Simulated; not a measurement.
# ZnS (F-43m): Br_S, q = +1

Aim: the structure, spin and electronic states of Br_S in ZnS (F-43m) with charge +1. The model is a cell of 54 host atoms with 1 S taken out and 1 Br put in.

Method: plane-wave PAW DFT, r2SCAN; relaxation and single points of a defect supercell at fixed charge in a uniform background.

## 1. Set-up

The cell holds 54 atoms: 27 Zn, 26 S and 1 Br. Its edges and angles: a = 11.435 Å, b = 11.435 Å, c = 11.435 Å, α = 60.0°, β = 60.0°, γ = 60.0°. It derives from ZnS (space group F-43m). Nearest the centre at fractional (0.250, 0.583, 0.583): Br10 at 0.00 Å, Zn35 at 2.33 Å, Zn17 at 2.33 Å, Zn29 at 2.33 Å, Zn33 at 2.33 Å, S16 at 3.81 Å, S12 at 3.81 Å, S52 at 3.81 Å. The cell carries charge +1.

Known beforehand: the electronic dielectric constant, 6.09, and the static one, 9.21, computed on the host (DFPT, PBEsol, on the r2SCAN cell), and a cell off the functional's own equilibrium shifts the ionic part.

The cell's shortest repeat is 11.4 Å.

## 2. Geometry, r2SCAN

Each atom starts 0.05 Å or so off its site in a random direction: a symmetric start keeps its symmetry, and would miss off-centre moves and Jahn–Teller distortions. Forces are taken at one point at (¼, ¼, ¼). The cell holds 1 electron fewer than the neutral one, with a uniform background that keeps it neutral on the whole.

qp1.relax/input.yaml reads:

```yaml
crystal:
  lattice:
    - [0.0, 8.08548368, 8.08548368]
    - [8.08548368, 0.0, 8.08548368]
    - [8.08548368, 8.08548368, 0.0]
  atoms:
    - { symbol: Zn, position: [0.0, 0.0, 0.0] }
    - { symbol: S, position: [0.25, 0.25, 0.25] }
    - { symbol: Zn, position: [0.0, 0.0, 0.33333333] }
    - { symbol: S, position: [0.25, 0.25, 0.58333333] }
    - { symbol: Zn, position: [0.0, 0.0, 0.66666667] }
    - { symbol: S, position: [0.25, 0.25, 0.91666667] }
    - { symbol: Zn, position: [0.0, 0.33333333, 0.0] }
    - { symbol: S, position: [0.25, 0.58333333, 0.25] }
    - { symbol: Zn, position: [0.0, 0.33333333, 0.33333333] }
    - { symbol: Br, position: [0.25, 0.58333333, 0.58333333] }
    - { symbol: Zn, position: [0.0, 0.33333333, 0.66666667] }
    - { symbol: S, position: [0.25, 0.58333333, 0.91666667] }
    - { symbol: Zn, position: [0.0, 0.66666667, 0.0] }
    - { symbol: S, position: [0.25, 0.91666667, 0.25] }
    - { symbol: Zn, position: [0.0, 0.66666667, 0.33333333] }
    - { symbol: S, position: [0.25, 0.91666667, 0.58333333] }
    - { symbol: Zn, position: [0.0, 0.66666667, 0.66666667] }
    - { symbol: S, position: [0.25, 0.91666667, 0.91666667] }
    - { symbol: Zn, position: [0.33333333, 0.0, 0.0] }
    - { symbol: S, position: [0.58333333, 0.25, 0.25] }
    - { symbol: Zn, position: [0.33333333, 0.0, 0.33333333] }
    - { symbol: S, position: [0.58333333, 0.25, 0.58333333] }
    - { symbol: Zn, position: [0.33333333, 0.0, 0.66666667] }
    - { symbol: S, position: [0.58333333, 0.25, 0.91666667] }
    - { symbol: Zn, position: [0.33333333, 0.33333333, 0.0] }
    - { symbol: S, position: [0.58333333, 0.58333333, 0.25] }
    - { symbol: Zn, position: [0.33333333, 0.33333333, 0.33333333] }
    - { symbol: S, position: [0.58333333, 0.58333333, 0.58333333] }
    - { symbol: Zn, position: [0.33333333, 0.33333333, 0.66666667] }
    - { symbol: S, position: [0.58333333, 0.58333333, 0.91666667] }
    - { symbol: Zn, position: [0.33333333, 0.66666667, 0.0] }
    - { symbol: S, position: [0.58333333, 0.91666667, 0.25] }
    - { symbol: Zn, position: [0.33333333, 0.66666667, 0.33333333] }
    - { symbol: S, position: [0.58333333, 0.91666667, 0.58333333] }
    - { symbol: Zn, position: [0.33333333, 0.66666667, 0.66666667] }
    - { symbol: S, position: [0.58333333, 0.91666667, 0.91666667] }
    - { symbol: Zn, position: [0.66666667, 0.0, 0.0] }
    - { symbol: S, position: [0.91666667, 0.25, 0.25] }
    - { symbol: Zn, position: [0.66666667, 0.0, 0.33333333] }
    - { symbol: S, position: [0.91666667, 0.25, 0.58333333] }
    - { symbol: Zn, position: [0.66666667, 0.0, 0.66666667] }
    - { symbol: S, position: [0.91666667, 0.25, 0.91666667] }
    - { symbol: Zn, position: [0.66666667, 0.33333333, 0.0] }
    - { symbol: S, position: [0.91666667, 0.58333333, 0.25] }
    - { symbol: Zn, position: [0.66666667, 0.33333333, 0.33333333] }
    - { symbol: S, position: [0.91666667, 0.58333333, 0.58333333] }
    - { symbol: Zn, position: [0.66666667, 0.33333333, 0.66666667] }
    - { symbol: S, position: [0.91666667, 0.58333333, 0.91666667] }
    - { symbol: Zn, position: [0.66666667, 0.66666667, 0.0] }
    - { symbol: S, position: [0.91666667, 0.91666667, 0.25] }
    - { symbol: Zn, position: [0.66666667, 0.66666667, 0.33333333] }
    - { symbol: S, position: [0.91666667, 0.91666667, 0.58333333] }
    - { symbol: Zn, position: [0.66666667, 0.66666667, 0.66666667] }
    - { symbol: S, position: [0.91666667, 0.91666667, 0.91666667] }
  host:
    repeats: [3, 3, 3]
    atoms:
      - { symbol: Zn, position: [0.0, 0.0, 0.0] }
      - { symbol: S, position: [0.75, 0.75, 0.75] }
total_charge: 1
basis:
  ecutwfc: 500
  xc_grid: 2
hamiltonian:
  xc: r2scan
  pseudopotentials: { kind: paw, paw: { folder: soft_1 } }
kpoints:
  mp_grid: { grid: [1, 1, 1], shift: [0.25, 0.25, 0.25] }
scf:
  occupations: { method: fixed }
  max_iter: 60
output:
  forces: true
  charged_corrections:
    epsilon: 6.09
    static_epsilon: 9.21
    defect_position: [0.25, 0.583333, 0.583333]
relax:
  f_tol: 0.02
  max_steps: 80
  random_displacement: { amplitude: 0.05, seed: 3108 }
checkpoint:
  write: "../qp1.relax.run"
  compress: false
  write_wavefunctions: true
  write_every: 100000
```

On the command line:

```
> dft run input.yaml --threads 4 --pin off --max-ram 15073MiB --backend cpu --events-out ev --progress --plain --runs-dir out
```

Numbers of over 12 decimals in the logs are rounded to 6 here.

The log of the run:

```text
[... repeated set-up lines and file paths are left out, and long positions are rounded to six places ...]
Engine: dft, aarch64-unknown-linux-gnu
Pseudopotentials: kind: paw
Pseudopotential: Zn, paw, valence charge 12, recommended cutoff 500 eV (meta_gga), soft_1/Zn.paw
Pseudopotential: S, paw, valence charge 6, recommended cutoff 500 eV (meta_gga), soft_1/S.paw
Pseudopotential: Br, paw, valence charge 7, recommended cutoff 500 eV (meta_gga), soft_1/Br.paw
Functional definition: r2SCAN
  parameter k0 = 0.174
  parameter k1 = 0.065
  parameter a1 = 4.9479
  exchange = r2scan_x(k0 = k0, k1 = k1, a1 = a1)
  correlation = r2scan_c
Crystal: 54 atoms, lattice volume = 1057.178 Å³
Basis set: ecut = 500 eV, 26813 PW (Γ), exchange–correlation on 180×180×180 points (8 copies of the dense FFT grid, shifted against one another)
Bands: 297, of which v1, the nominal top of the filled ones, is band 243 counted from 1 (242 counted from 0)
Symmetry: 1 space group operations
k-points: 1
Non-local potential: Zn, projectors of the file, l = 0: 2, l = 1: 2, l = 2: 3, l = 3: 1
Non-local potential: S, projectors of the file, l = 0: 2, l = 1: 2, l = 2: 1
Non-local potential: Br, projectors of the file, l = 0: 2, l = 1: 2, l = 2: 2
PAW form: soft (Blöchl's): semilocal exchange-correlation on the pseudo side does not see the compensation charge
PAW frozen core: Zn, regenerated for the run's functional (the file was generated under x = pbe(κ = 0.804, μ = 0.219515), c = pbe(β = 0.066725))
PAW frozen core: S, regenerated for the run's functional (the file was generated under x = pbe(κ = 0.804, μ = 0.219515), c = pbe(β = 0.066725))
PAW frozen core: Br, regenerated for the run's functional (the file was generated under x = pbe(κ = 0.804, μ = 0.219515), c = pbe(β = 0.066725))
PAW one-centre angular grid: Zn, 590 points (default); XC on 160 Gauss nodes
PAW one-centre angular grid: S, 302 points (default); XC on 160 Gauss nodes
PAW one-centre angular grid: Br, 302 points (default); XC on 160 Gauss nodes
Initial density: superposition of atomic densities (chi_scale 0.1, normalization cell, long waves kept (reshape's long-wave potential 0.13 eV rms))
Initial wavefunctions: pseudopotential atomic-orbital guess
Functional: x = r2scan, c = r2scan; τ floored in thin density (d = 2e-4 eV/Å³)
SCF iter   1: F=—  HF=-116198.470989 eV  |F-HF|=—  |Δ(HF+E_count)|=         —  Δρ=6.35e-2  dr2=2.96e1  dr2_τ=4.58e-1  ethr=3.10e-3  ⟨swp⟩=5.0  Hψ=1088  notcnv=0  defer=48
preconditioner: auto → Resta (q_TF=auto, 2.397 Å⁻¹)  ε∞=5.3  [insulator: Δε(μ)=3.273 eV  Ē_g=12.161 eV  n_scr=258 (ndim 8)  ℏωp=25.2 eV  f_vac=0.000  ε∞_Penn≈5.3]
SCF iter   2: F=—  HF=-116193.197621 eV  |F-HF|=—  |Δ(HF+E_count)|=    5.27e0  Δρ=1.92e-2  dr2=5.34e0  dr2_τ=7.30e-2  ethr=3.10e-3  ⟨swp⟩=3.0  Hψ=547  notcnv=0  defer=50
SCF iter   3: F=—  HF=-116192.673702 eV  |F-HF|=—  |Δ(HF+E_count)|=   5.24e-1  Δρ=1.42e-2  dr2=1.97e0  dr2_τ=2.19e-2  ethr=1.10e-3  ⟨swp⟩=4.0  Hψ=547  notcnv=0  defer=52
SCF iter   4: F=—  HF=-116192.421036 eV  |F-HF|=—  |Δ(HF+E_count)|=   2.53e-1  Δρ=5.02e-3  dr2=2.06e-1  dr2_τ=2.27e-3  ethr=4.05e-4  ⟨swp⟩=4.0  Hψ=563  notcnv=0  defer=51
SCF iter   5: F=—  HF=-116192.446342 eV  |F-HF|=—  |Δ(HF+E_count)|=   2.53e-2  Δρ=1.18e-3  dr2=1.00e-2  dr2_τ=8.05e-4  ethr=4.24e-5  ⟨swp⟩=4.0  Hψ=500  notcnv=0  defer=52
SCF iter   6: F=—  HF=-116192.448161 eV  |F-HF|=—  |Δ(HF+E_count)|=   1.82e-3  Δρ=6.27e-4  dr2=2.67e-3  dr2_τ=3.15e-5  ethr=2.06e-6  ⟨swp⟩=2.0  Hψ=497  notcnv=0  defer=52
SCF iter   7: F=—  HF=-116192.450218 eV  |F-HF|=—  |Δ(HF+E_count)|=   2.06e-3  Δρ=5.13e-4  dr2=1.57e-3  dr2_τ=1.66e-5  ethr=5.48e-7  ⟨swp⟩=2.0  Hψ=542  notcnv=0  defer=52
SCF iter   8: F=—  HF=-116192.449548 eV  |F-HF|=—  |Δ(HF+E_count)|=   6.70e-4  Δρ=9.44e-5  dr2=5.25e-5  dr2_τ=7.91e-7  ethr=3.24e-7  ⟨swp⟩=2.0  Hψ=495  notcnv=0  defer=52
SCF iter   9: F=-116192.449600 eV  HF=-116192.449602 eV  |F-HF|=1.80e-6  |Δ(HF+E_count)|=   5.42e-5  Δρ=1.69e-5  dr2=3.86e-6  dr2_τ=1.17e-7  ethr=2.06e-9  ⟨swp⟩=5.0  Hψ=1199  notcnv=0
SCF 1 converged in 9 iterations: F = -116192.449600 eV  dr2 = 3.86e-6
  greatest PAW one-centre occupation: 0.985 electrons in one spin orbital (limit 2), on the Zn atom at site 16 (counted from 0), in its partial waves of l = 2
relax step   1: F+E_penalty+E_count = -116192.44960016 eV  Δ(F+E_penalty+E_count) = +0.000e0 eV  max|allowed force component| = 1.782e0 eV/Å  Δτ_max = 0.0000 Å  (9 SCF iters, dr2 threshold 1.00e-5 eV, accepted)
[... the SCF cycles and remarks between the steps are left out from here to the last step ...]
relax step   2: F+E_penalty+E_count = -116193.65136733 eV  Δ(F+E_penalty+E_count) = -1.202e0 eV  max|allowed force component| = 7.962e-1 eV/Å  Δτ_max = 0.1456 Å  (6 SCF iters, dr2 threshold 1.00e-4 eV, accepted)
relax step   3: F+E_penalty+E_count = -116194.05472048 eV  Δ(F+E_penalty+E_count) = -4.034e-1 eV  max|allowed force component| = 7.929e-2 eV/Å  Δτ_max = 0.1702 Å  (7 SCF iters, dr2 threshold 3.96e-5 eV, accepted)
relax step   4: F+E_penalty+E_count = -116194.06252115 eV  Δ(F+E_penalty+E_count) = -7.801e-3 eV  max|allowed force component| = 2.444e-2 eV/Å  Δτ_max = 0.0109 Å  (7 SCF iters, accepted)
SCF iter   1: F=—  HF=-116194.059426 eV  |F-HF|=—  |Δ(HF+E_count)|=         —  Δρ=4.13e-4  dr2=1.25e-3  dr2_τ=3.62e-3  ethr=2.26e-6  ⟨swp⟩=6.0  Hψ=775  notcnv=0  defer=52
SCF iter   2: F=—  HF=-116194.062756 eV  |F-HF|=—  |Δ(HF+E_count)|=   3.33e-3  Δρ=2.07e-4  dr2=1.90e-4  dr2_τ=5.80e-6  ethr=2.57e-7  ⟨swp⟩=3.0  Hψ=570  notcnv=0  defer=52
SCF iter   3: F=—  HF=-116194.062800 eV  |F-HF|=—  |Δ(HF+E_count)|=   4.46e-5  Δρ=7.00e-5  dr2=3.04e-5  dr2_τ=7.33e-7  ethr=3.92e-8  ⟨swp⟩=2.0  Hψ=427  notcnv=0  defer=50
SCF iter   4: F=—  HF=-116194.063448 eV  |F-HF|=—  |Δ(HF+E_count)|=   6.48e-4  Δρ=3.74e-5  dr2=9.35e-6  dr2_τ=9.02e-8  ethr=6.26e-9  ⟨swp⟩=2.0  Hψ=490  notcnv=0  defer=50
SCF iter   5: F=—  HF=-116194.063445 eV  |F-HF|=—  |Δ(HF+E_count)|=   3.55e-6  Δρ=8.94e-6  dr2=1.83e-6  dr2_τ=1.70e-8  ethr=1.92e-9  ⟨swp⟩=2.0  Hψ=462  notcnv=0  defer=50
SCF iter   6: F=-116194.063445 eV  HF=-116194.063445 eV  |F-HF|=4.99e-9  |Δ(HF+E_count)|=   1.13e-7  Δρ=2.18e-6  dr2=5.35e-8  dr2_τ=1.54e-9  ethr=2.06e-11  ⟨swp⟩=3.0  Hψ=1277  notcnv=0
SCF 5 converged in 6 iterations: F = -116194.063445 eV  dr2 = 5.35e-8
relax step   5: F+E_penalty+E_count = -116194.06344458 eV  Δ(F+E_penalty+E_count) = -9.234e-4 eV  max|allowed force component| = 1.658e-2 eV/Å  Δτ_max = 0.0094 Å  (6 SCF iters, accepted)
NSCF: frozen V_eff on 1 k-points
the band table was solved once a step of the walk had ended and its energy, with any forces and stress, was formed, with the checks that follow a solve (1299 applications of the Hamiltonian). They found nothing against the state; [...]
iter 1 solved again at ethr=1.11e-11 eV; its pass at ethr=3.10e-3 eV (dr2=5.38e-8 eV) is discarded
SCF iter   1: F=—  HF=-116194.063445 eV  |F-HF|=—  |Δ(HF+E_count)|=         —  Δρ=2.18e-6  dr2=5.36e-8  dr2_τ=1.55e-9  ethr=1.11e-11  ⟨swp⟩=1.0  Hψ=826  notcnv=0
SCF iter   2: F=-116194.063445 eV  HF=-116194.063445 eV  |F-HF|=8.44e-10  |Δ(HF+E_count)|=   7.39e-9  Δρ=1.03e-6  dr2=1.96e-8  dr2_τ=1.94e-10  ethr=1.10e-11  ⟨swp⟩=4.0  Hψ=1002  notcnv=0
SCF 6 converged in 2 iterations: F = -116194.063445 eV  dr2 = 1.96e-8
NSCF: frozen V_eff on 1 k-points
the band table was solved once a step of the walk had ended and its energy, with any forces and stress, was formed, with the checks that follow a solve (900 applications of the Hamiltonian). They found nothing against the state; [...]
SCF converged after 2 iterations
Free energy (F): -116194.063445 eV
Harris-Foulkes:  -116194.063445 eV  (|F-HF|=8.44e-10)
Internal energy: -116194.063445 eV  (E = F + TS)
E sigma→0 (E₀):  -116194.063445 eV
Fermi energy:    5.586793 eV
--- Per-component energies (eV) ---
  E_band       = -25.182497
  E_kinetic    = 6828.628404
  E_local      = -61410.208201  (includes V_loc(G=0)·N_el)
  E_nonlocal   = 23255.654740
  E_hartree    = 23488.971056
  E_xc         = -4250.724270
  E_vxc        = -3814.448196  (∫ρ·V_xc dr)
  E_paw        = -70119.824159  (= ΣΔE_a)
  E_vpaw       = -12047.295228  (= ΣTr[D̂ρ^β])
  E_aug_tail   = 0.001885  (compensation charges beyond the density's cutoff)
  E_vtau       = 184.544591  (kinetic-family band-sum trace: ∫τ·v_τ [+ j·A + Jᵃ·Aᵃ] dr)
  E_ewald      = -33978.620116
  E_core_change = -7.942783  (= ΣΔE_core)
  E_smearing   = -0.000000  (= −TS)
  E_closure    = -0.000000  (closes the sum)
  E_deformation_potential = 11.958133  (in the stress; not in F)
  Σ components = -116194.063445   (vs F -116194.063445, Δ=0.00e0)
--- Forces (eV/Å), atoms counted from 1 ---
  atom   1  Zn    -0.00173357     0.00133277     0.00169904
  atom   2  S     -0.00228898     0.00112482    -0.00135457
  [... 7 atoms left out ...]
  atom  10  Br     0.00954368     0.00929801    -0.00408400
  [... 1 atom left out ...]
  atom  12  S      0.00150054     0.00006797     0.00355095
  [... 3 atoms left out ...]
  atom  16  S      0.00048150    -0.00227407     0.00152426
  atom  17  Zn    -0.00332410    -0.00200055     0.00152401
  [... 10 atoms left out ...]
  atom  28  S      0.00054936     0.00195207     0.00127186
  atom  29  Zn    -0.00359878     0.00035488    -0.00397624
  [... 3 atoms left out ...]
  atom  33  Zn    -0.01658292    -0.01195878     0.01311557
  [... 1 atom left out ...]
  atom  35  Zn    -0.00592900    -0.00741682    -0.00844309
  [... 12 atoms left out ...]
  atom  48  S      0.00390804    -0.00110798    -0.00014662
  [... 3 atoms left out ...]
  atom  52  S     -0.00123257    -0.00084894    -0.00248024
  [... 2 atoms left out ...]
  max |Σ_I F_I| component: 1.10e-3 eV/Å
--- Charged-cell corrections in eV (Makov–Payne, q = +1.000 e, ε = 9.210) ---
  F (periodic)     = -116194.063445  (uncorrected; the corrections below are reported, never added to it)
  E_corr1          = +0.221642  (monopole, q²α_M/2εL)
  F Makov-Payne    = -116193.841802  (F + E_corr1; no measured alignment; for a localised charge, not one spread in a band: unchecked)
  no potential alignment in this run, which stands beside a crystal: run the host's input off dft write-host-input, and read the two finished runs by dft place-levels (neither reads a slab, a wire or a sheet, whose cell leaves a vacuum)
--- Band table (eV) ---
  k-point 0: bands = ["-10.1437", "-7.9869", "-7.6261", "-7.4607", [... 289 left out ...] "12.7367", "12.9673", "12.9677", "12.9865"]
--- Relaxed structure (5 steps of the walk, 5 accepted, 0 SCFs on fresh bases) ---
  F+E_penalty+E_count = -116194.06344458 eV   max|allowed force component| = 1.658e-2 eV/Å
  atoms:
    - { symbol: Zn, position: [0.000458, -0.000857, 8.83629261254312e-5] }
    - { symbol: S, position: [0.250291, 0.249484, 0.250325] }
    [... 7 atoms left out ...]
    - { symbol: Br, position: [0.250920, 0.583201, 0.584049] }
    [... 1 atom left out ...]
    - { symbol: S, position: [0.249602, 0.581746, 0.919722] }
    [... 3 atoms left out ...]
    - { symbol: S, position: [0.249549, 0.918769, 0.582637] }
    - { symbol: Zn, position: [-0.031089, 0.676286, 0.677303] }
    [... 10 atoms left out ...]
    - { symbol: S, position: [0.586621, 0.581712, 0.582660] }
    - { symbol: Zn, position: [0.344019, 0.301439, 0.677130] }
    [... 3 atoms left out ...]
    - { symbol: Zn, position: [0.343632, 0.675901, 0.303348] }
    [... 1 atom left out ...]
    - { symbol: Zn, position: [0.343771, 0.675905, 0.676824] }
    [... 12 atoms left out ...]
    - { symbol: S, position: [0.916613, 0.581849, 0.919732] }
    [... 3 atoms left out ...]
    - { symbol: S, position: [0.916706, 0.918769, 0.582669] }
    [... 2 atoms left out ...]
```

Run time: 2.7 min. Hardware: 4 threads of Arm Neoverse V1, shared host; peak memory 2.9 GiB.

Relaxation path:

```tsv
step	energy less that of the first step (eV)	largest force component (eV/Å)
1	0.0000	1.7818
2	-1.2018	0.7962
3	-1.6051	0.0793
4	-1.6129	0.0244
5	-1.6138	0.0166
```

The atoms that moved most (Å, from the sites as typed, ahead of the random displacement, the mean shift of all atoms taken out):

```tsv
atom	dx	dy	dz	length
Zn17	0.168	-0.171	-0.172	0.294
Zn29	-0.170	0.166	-0.170	0.291
Zn33	-0.164	-0.165	0.160	0.282
Zn35	0.161	0.161	0.161	0.279
Zn11	0.001	0.002	-0.029	0.029
Zn3	-0.008	-0.027	-0.007	0.029
Zn27	-0.029	0.002	0.002	0.029
Zn7	-0.007	-0.008	-0.026	0.028
```

The largest force component ends at 0.0166 eV/Å, within the tolerance of 0.02 eV/Å. The energy fell by 1.61 eV, counted from the randomly displaced start.

Neighbours of Br10 at the end:

```tsv
atom	distance (Å)
Zn35	2.599
Zn33	2.621
Zn29	2.631
Zn17	2.633
S16	3.821
S28	3.822
S12	3.822
S14	3.829
S26	3.829
S52	3.829
S22	3.830
S6	3.830
S48	3.831
S46	3.839
S8	3.840
S4	3.840
```

(Part 1 of 2 ends here.)

[Logs are printed without paths, hosts, clocks, repeated set-up lines and the standing remarks that a program may print on its own settings, such as how far it seeks lower states.]

[Hosts, paths, dates, database ids (printed as entryN), source tags and the programs' standing remarks are cut or masked in the printed files.]

[A defect's name tells the site on which it was built; relaxed atoms can leave that site.]

[For some hosts the program warned that the k-mesh of the response run may be too coarse for force constants and the static dielectric constant; such warnings are not shown here.]
